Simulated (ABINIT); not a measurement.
# Quasiparticle gap of BiTeI (P3m1) in ABINIT, part 3 of 3

Aim: the G0W0 gap of BiTeI (P3m1) on LDA, step by step.

ABINIT 10.8.3; LDA and many-body steps on it, plane waves. Known limits of the many-body steps: not at the basis limit; no spin-orbit coupling; coarse k mesh.

So far. Step 3 (Bands along the symmetry lines): The gap is 1.079 eV, −0.034 eV from the run before at this level. Step 4 (Empty states on the mesh, 3×3×2 mesh, 265 bands): On this mesh the gap is 1.113 eV.

## (5) Screening, 3×3×2 mesh, 241 bands, screening to 130.6 eV

The RPA dielectric matrix is built and inverted for each q.

This step: RPA screening on LDA, plane waves, norm-conserving pseudopotentials.

run.abi reads:

```
acell 3*1.0 Angstrom
rprim 
  4.339000001720 -0.000000000399 0.000000000000
  -2.169500000514 3.757684228710 0.000000000000
  0.000000000000 0.000000000000 6.854000000000
ntypat 3
znucl 83 52 53
natom 3
typat 1 2 3
xred 
  -0.000000000000 -0.000000000000 0.921045105949
  0.666666666667 0.333333333333 0.674954292903
  0.333333333333 0.666666666667 0.223300591148
pp_dirpath "pseudos"
pseudos "Bi.upf, Te.upf, I.upf"
ecut 39
ngkpt 3 3 2
nshiftk 1
shiftk 0 0 0
kptopt 1
chksymbreak 0
istwfk *1
occopt 1
irdwfk 1
optdriver 3
nband 241
ecuteps 4.8
inclvkb 2
awtr 1
symchi 1
indata_prefix "in"
outdata_prefix "out"
tmpdata_prefix "tmp"
```

Launch:

```sh
OMP_NUM_THREADS=1 mpirun -n 8 abinit run.abi > log
```

Numbers of over 12 decimals in the logs are rounded to 6 here.

Output:

```text
.Version 10.8.3 of ABINIT. v10.8.2 released Aug 2026.

 Symmetries : space group P3 m 1 (#156); Bravais hP (primitive hexag.)
[... echo of the input left out ...]
== DATASET  1 ==================================================================
-   mpi_nproc: 8, omp_nthreads: 1 (-1 if OMP is not activated)

--- !DatasetInfo
iteration_state: {dtset: 1, }
dimensions: {natom: 3, nkpt: 6, mband: 241, nsppol: 1, nspinor: 1, nspden: 1, mpw: 8832, }
cutoff_energies: {ecut:  39.0, pawecutdg:  -1.0, }
electrons: {nelect:   6.40000000E+01, charge:   0.00000000E+00, occopt:   1.00000000E+00, tsmear:   1.00000000E-02, }

 SCREENING: Calculation of the susceptibility and dielectric matrices

 Based on a program developped by R.W. Godby, V. Olevano, G. Onida, and L. Reining.
 Incorporated in ABINIT by V. Olevano, G.-M. Rignanese, and M. Torrent.
.Using double precision arithmetic ; gwpc =  8

[... cell and pseudopotentials left out ...]
--------------------------------------------------------------------------------

 ==== K-mesh for the wavefunctions ====
 Number of points in the irreducible wedge :     6
[... list of points left out ...]
 Together with  6 symmetry operations and time-reversal symmetry
 yields    18 points in the full Brillouin Zone.

 ==== Q-mesh for the screening function ====
 Number of points in the irreducible wedge :     6
[... list of points left out ...]
 Together with  6 symmetry operations and time-reversal symmetry
 yields    18 points in the full Brillouin Zone.

 setmesh: FFT mesh size selected  =    27x   27x   50
          total number of points  =        36450

 vcoul_init : cutoff-mode = AUXILIARY_FUNCTION
 q-points for optical limit:   1
     1)      0.000010    0.000020    0.000030

- screening: taking advantage of time-reversal symmetry
- Maximum band index for partially occupied states nbvw = 32
- Remaining bands to be divided among processors   nbcw = 209
- Number of bands treated by each node ~26

 Number of electrons calculated from density =   64.0000; Expected =   64.0000
 average of density, n =  0.084865
 r_s =    1.4117
 omega_plasma =   28.1009 [eV]

 calculating chi0 at frequencies [eV] :
  1    0.000000E+00    0.000000E+00
  2    0.000000E+00    2.810090E+01

--------------------------------------------------------------------------------
  q-point number  1        q = ( 0.000000, 0.000000, 0.000000) [r.l.u.]
--------------------------------------------------------------------------------
[... chi0 elements left out ...]
 For q-point:  0.000010 0.000020 0.000030
  dielectric constant =  15.6689
  dielectric constant without local fields =  18.9053

  Average fulfillment of the sum rule on Im[epsilon] for q-point    1 :     75.40  [%]
[... wings left out ...]
  q-point number  2        q = ( 0.333333, 0.000000, 0.000000) [r.l.u.]
--------------------------------------------------------------------------------
[... chi0 elements left out ...]
  Average fulfillment of the sum rule on Im[epsilon] for q-point    2 :     80.31  [%]

 [... 4 further q-points ...]
```

Wall time 2.6 min (8 MPI ranks of Arm Neoverse N1, shared host); peak memory 2.7 GiB.

Numbers from this step:

* ε∞ with local fields, on this mesh, along the program's q direction: 15.67
* the same without local fields: 18.91
* plasma frequency: 28.10 eV
* plane waves in the screening matrix: 379

Local fields lower ε∞ by 17 %. On a Γ-centred mesh this coarse the value itself is usually too large, while a short band sum pulls it down.

## (6) Self-energy, 3×3×2 mesh, 241 bands, screening to 130.6 eV

The self-energy is evaluated for the states that the input lists, and the levels follow from it, in one-shot runs by the linearised quasiparticle equation.

This step: G0W0 on LDA, plane waves, norm-conserving pseudopotentials.

Changes to run.abi since step 5:

```diff
@@ -24,8 +24,17 @@
 irdwfk 1
-optdriver 3
+optdriver 4
 nband 241
+gwcalctyp 0
+ecutsigx 39
+symsigma 1
+nkptgw 2
+kptgw 
+  0.0000000000 0.0000000000 0.5000000000
+  0.0000000000 0.0000000000 0.0000000000
+bdgw 
+  30 35
+  30 35
 ecuteps 4.8
-inclvkb 2
-awtr 1
-symchi 1
+irdscr 1
+ppmodel 1
 indata_prefix "in"
```

Output:

```text
.Version 10.8.3 of ABINIT. v10.8.2 released Aug 2026.

 Symmetries : space group P3 m 1 (#156); Bravais hP (primitive hexag.)
[... echo of the input left out ...]
== DATASET  1 ==================================================================
-   mpi_nproc: 8, omp_nthreads: 1 (-1 if OMP is not activated)

--- !DatasetInfo
iteration_state: {dtset: 1, }
dimensions: {natom: 3, nkpt: 6, mband: 241, nsppol: 1, nspinor: 1, nspden: 1, mpw: 8832, }
cutoff_energies: {ecut:  39.0, pawecutdg:  -1.0, }
electrons: {nelect:   6.40000000E+01, charge:   0.00000000E+00, occopt:   1.00000000E+00, tsmear:   1.00000000E-02, }

 SIGMA: Calculation of the GW corrections

 Based on a program developped by R.W. Godby, V. Olevano, G. Onida, and L. Reining.
 Incorporated in ABINIT by V. Olevano, G.-M. Rignanese, and M. Torrent.
.Using double precision arithmetic ; gwpc =  8

[... cell and pseudopotentials left out ...]
--------------------------------------------------------------------------------

 ==== K-mesh for the wavefunctions ====
 Number of points in the irreducible wedge :     6
[... list of points left out ...]
 Together with  6 symmetry operations and time-reversal symmetry
 yields    18 points in the full Brillouin Zone.

 ==== Q-mesh for screening function ====
 Number of points in the irreducible wedge :     6
[... list of points left out ...]
 Together with  6 symmetry operations and time-reversal symmetry
 yields    18 points in the full Brillouin Zone.

 vcoul_init : cutoff-mode = AUXILIARY_FUNCTION
 q-points for optical limit:   1
     1)      0.000010    0.000020    0.000030
 setmesh: FFT mesh size selected  =    40x   40x   75
          total number of points  =       120000

 Number of electrons calculated from density =   64.0000; Expected =   64.0000
 average of density, n =  0.084865
 r_s =    1.4117
 omega_plasma =   28.1009 [eV]

 === KS Band Gaps ===
  >>>> For spin  1
   Minimum direct gap =   1.1126 [eV], located at k-point      :   0.0000  0.0000  0.5000
   Fundamental gap    =   1.1126 [eV], Top of valence bands at :   0.0000  0.0000  0.5000
                                       Bottom of conduction at :   0.0000  0.0000  0.5000
 SIGMA fundamental parameters:
 PLASMON POLE MODEL  1
 number of plane-waves for SigmaX                 8785
 number of plane-waves for SigmaC and W            379
 number of plane-waves for wavefunctions          8785
 number of bands                                   241
 number of independent spin polarizations            1
 number of spinorial components                      1
 number of k-points in IBZ                           6
 number of q-points in IBZ                           6
 number of symmetry operations                       6
 number of k-points in BZ                           18
 number of q-points in BZ                           18
 number of frequencies for dSigma/dE                 9
 frequency step for dSigma/dE [eV]                0.25
 number of omega for Sigma on real axis              0
 max omega for Sigma on real axis  [eV]           0.00
 zcut for avoiding poles [eV]                     0.10

 EPSILON^-1 parameters (SCR file):
 dimension of the eps^-1 matrix on file            379
 dimension of the eps^-1 matrix used               379
 number of plane-waves for wavefunctions          8785
 number of bands                                   241
 number of q-points in IBZ                           6
 number of frequencies                               2
 number of real frequencies                          1
 number of imag frequencies                          1

 matrix elements of self-energy operator (all in [eV])

 Perturbative Calculation

--- !SelfEnergy_ee
iteration_state: {dtset: 1, }
kpoint     : [   0.000,    0.000,    0.500, ]
spin       : 1
KS_gap     :    1.113
QP_gap     :    1.591
Delta_QP_KS:    0.479
data: !SigmaeeData |
     Band     E0 <VxcDFT>   SigX SigC(E0)      Z dSigC/dE  Sig(E)    E-E0       E
       30   4.036 -13.201 -15.295   1.501   0.789  -0.268 -13.669  -0.468   3.568
       31   4.036 -13.201 -15.295   1.501   0.789  -0.268 -13.669  -0.468   3.568
       32   4.650 -13.117 -14.061   0.763   0.793  -0.260 -13.261  -0.144   4.506
       33   5.763 -11.988  -8.336  -3.235   0.804  -0.244 -11.654   0.335   6.097
       34   6.473 -12.278  -8.579  -3.209   0.799  -0.251 -11.887   0.391   6.865
       35   6.473 -12.278  -8.579  -3.209   0.799  -0.251 -11.887   0.391   6.865

--- !SelfEnergy_ee
iteration_state: {dtset: 1, }
kpoint     : [   0.000,    0.000,    0.000, ]
spin       : 1
KS_gap     :    2.320
QP_gap     :    2.776
Delta_QP_KS:    0.456
data: !SigmaeeData |
     Band     E0 <VxcDFT>   SigX SigC(E0)      Z dSigC/dE  Sig(E)    E-E0       E
       30   3.813 -13.053 -15.018   1.469   0.788  -0.269 -13.444  -0.391   3.421
       31   3.813 -13.053 -15.018   1.469   0.788  -0.269 -13.444  -0.391   3.421
       32   3.891 -12.816 -14.116   1.092   0.790  -0.265 -12.980  -0.164   3.727
       33   6.211 -11.991  -8.406  -3.220   0.799  -0.252 -11.699   0.292   6.503
       34   6.761 -12.608  -8.877  -3.255   0.797  -0.254 -12.228   0.380   7.141
       35   6.761 -12.608  -8.877  -3.255   0.797  -0.254 -12.228   0.380   7.141

== END DATASET(S) ==============================================================
================================================================================

 -outvars: echo values of variables after computation  --------
           etotal      0.0000000000E+00
            nband         241
             nkpt           6
          spgroup         156
 [... the other variables as echoed above ...]

 Calculation completed.
```

It took 36 s on 8 MPI ranks; peak memory 2.1 GiB; 4.8 min of CPU time.

This step gave:

```yaml
g0w0_gap_on_the_points_computed: 1.591 eV
starting_gap_on_the_mesh: 1.113 eV
k_of_the_valence_top: 0, 0, 0.5
k_of_the_conduction_bottom: 0, 0, 0.5
z_at_the_valence_top: 0.793
z_at_the_conduction_bottom: 0.804
least_direct_g0w0_gap_on_the_computed_points: 1.591 eV
```

The gap on the mesh goes from 1.11 eV to 1.59 eV, a correction of +0.48 eV.

Limits: finite bands, cutoff and mesh; no spin-orbit coupling; coarse k mesh. v1 is the top filled band, c1 the lowest empty one. The levels before and after the correction (eV, zero at the valence-band top of each column):

|  | conduction bottom | valence top |
| --- | --- | --- |
| Kohn-Sham | 1.11 | 0.00 |
| G0W0 | 1.59 | 0.00 |

|  | level | energy (eV) |
| --- | --- | --- |
| Kohn-Sham | (0 0 0.5) v3-v2 | -0.614 |
| Kohn-Sham | (0 0 0.5) v1 | 0.000 |
| Kohn-Sham | (0 0 0.5) c1 | 1.113 |
| Kohn-Sham | (0 0 0.5) c2-c3 | 1.823 |
| G0W0 | (0 0 0.5) v3-v2 | -0.938 |
| G0W0 | (0 0 0.5) v1 | 0.000 |
| G0W0 | (0 0 0.5) c1 | 1.591 |
| G0W0 | (0 0 0.5) c2-c3 | 2.359 |

## (7) Where the time went

Times are wall times on 8 MPI ranks of Arm Neoverse N1, shared host, good to a factor of about two.

| step | time | share | memory (GiB) |
| --- | --- | --- | --- |
| ground state | 90 s | 14 % | 0.89 |
| bands along the symmetry lines | 1.9 min | 18 % | 0.99 |
| empty states on the mesh | 3.8 min | 37 % | 0.83 |
| screening | 2.6 min | 25 % | 2.7 |
| self-energy | 36 s | 6 % | 2.1 |

## (8) Results

| Quantity | Value |
| --- | --- |
| LDA gap | 1.08 eV, indirect (only 34 meV under the direct gap) |
| G0W0 gap on the mesh | 1.59 eV |
| G0W0 gap over the zone (rigid shift) | 1.56 eV |
| GW settings | 3×3×2 mesh, 241 bands, screening to 130.6 eV, Godby-Needs plasmon pole |
| known limits | not at the basis limit; no spin-orbit coupling; coarse k mesh |

What this shows: G0W0 moves the gap on the mesh from 1.11 eV to 1.59 eV (+0.48 eV), with Z of 0.79 and 0.80 at the edges. The mesh misses the band edges by 0.03 eV in all; a rigid shift gives 1.56 eV for the zone. Local fields lower the RPA ε∞ on this mesh from 18.91 to 15.67; a Γ-centred mesh this coarse tends to raise both, most where the direct gap is narrow, while a short band sum lowers them. Only 2 of the mesh's irreducible points were corrected, so a valley elsewhere could overtake. Against experiment, by G0W0@LDA: the gap of 1.56 eV lies +1.18 eV from the measured 0.38 eV (kind not stated, quoted 2013). The calculation has static nuclei and no excitons; a measured gap holds zero-point and thermal motion, which mostly lowers it. A miss this large is more than these effects usually give: tightly bound excitons can cover part of it, absorption edges can read low, one-shot GW can overshoot, and the runs shown don't tell these apart. Bands and cutoff are finite, so the gap is not at the basis limit. The miss can reach some tenths of an eV and take either sign; the mesh is an error of its own. In the G0W0 run levels were corrected at 2 k points alone, so a gap called «on the mesh» is the least over those, and an edge elsewhere would be missed. The 3×3×2 mesh is coarse for this cell, which bears on the long-range parts of exchange and screening. Where an edge is built on 6p states of lead, bismuth or thallium, scalar-relativistic gaps usually stand too wide, by a few tenths to over one eV. The many-body steps are scalar-relativistic: spin-orbit coupling is not in them.

[Paths, hosts, dates, memory and timing lines, banners, echoed tables and standing remarks are left out of the program output.]

[Logs are printed without paths, hosts, clocks, repeated set-up lines and the standing remarks that a program may print on its own settings, such as how far it seeks lower states.]

[Runs of the session that timed out or met a known fault of the program may be left out.]

[Hosts, paths, dates, database ids (printed as entryN), source tags and the programs' standing remarks are cut or masked in the printed files.]

[G0W0 gaps are taken among the corrected bands and points alone; a level outside them can change the order at an edge.]

[Where the unnamed code stands beside ABINIT at settings called matched, ABINIT's density can come from a denser mesh and the files from another edition; pairs whose starting gaps differed by over 0.03 eV were left out, so agreement reads better than it is.]
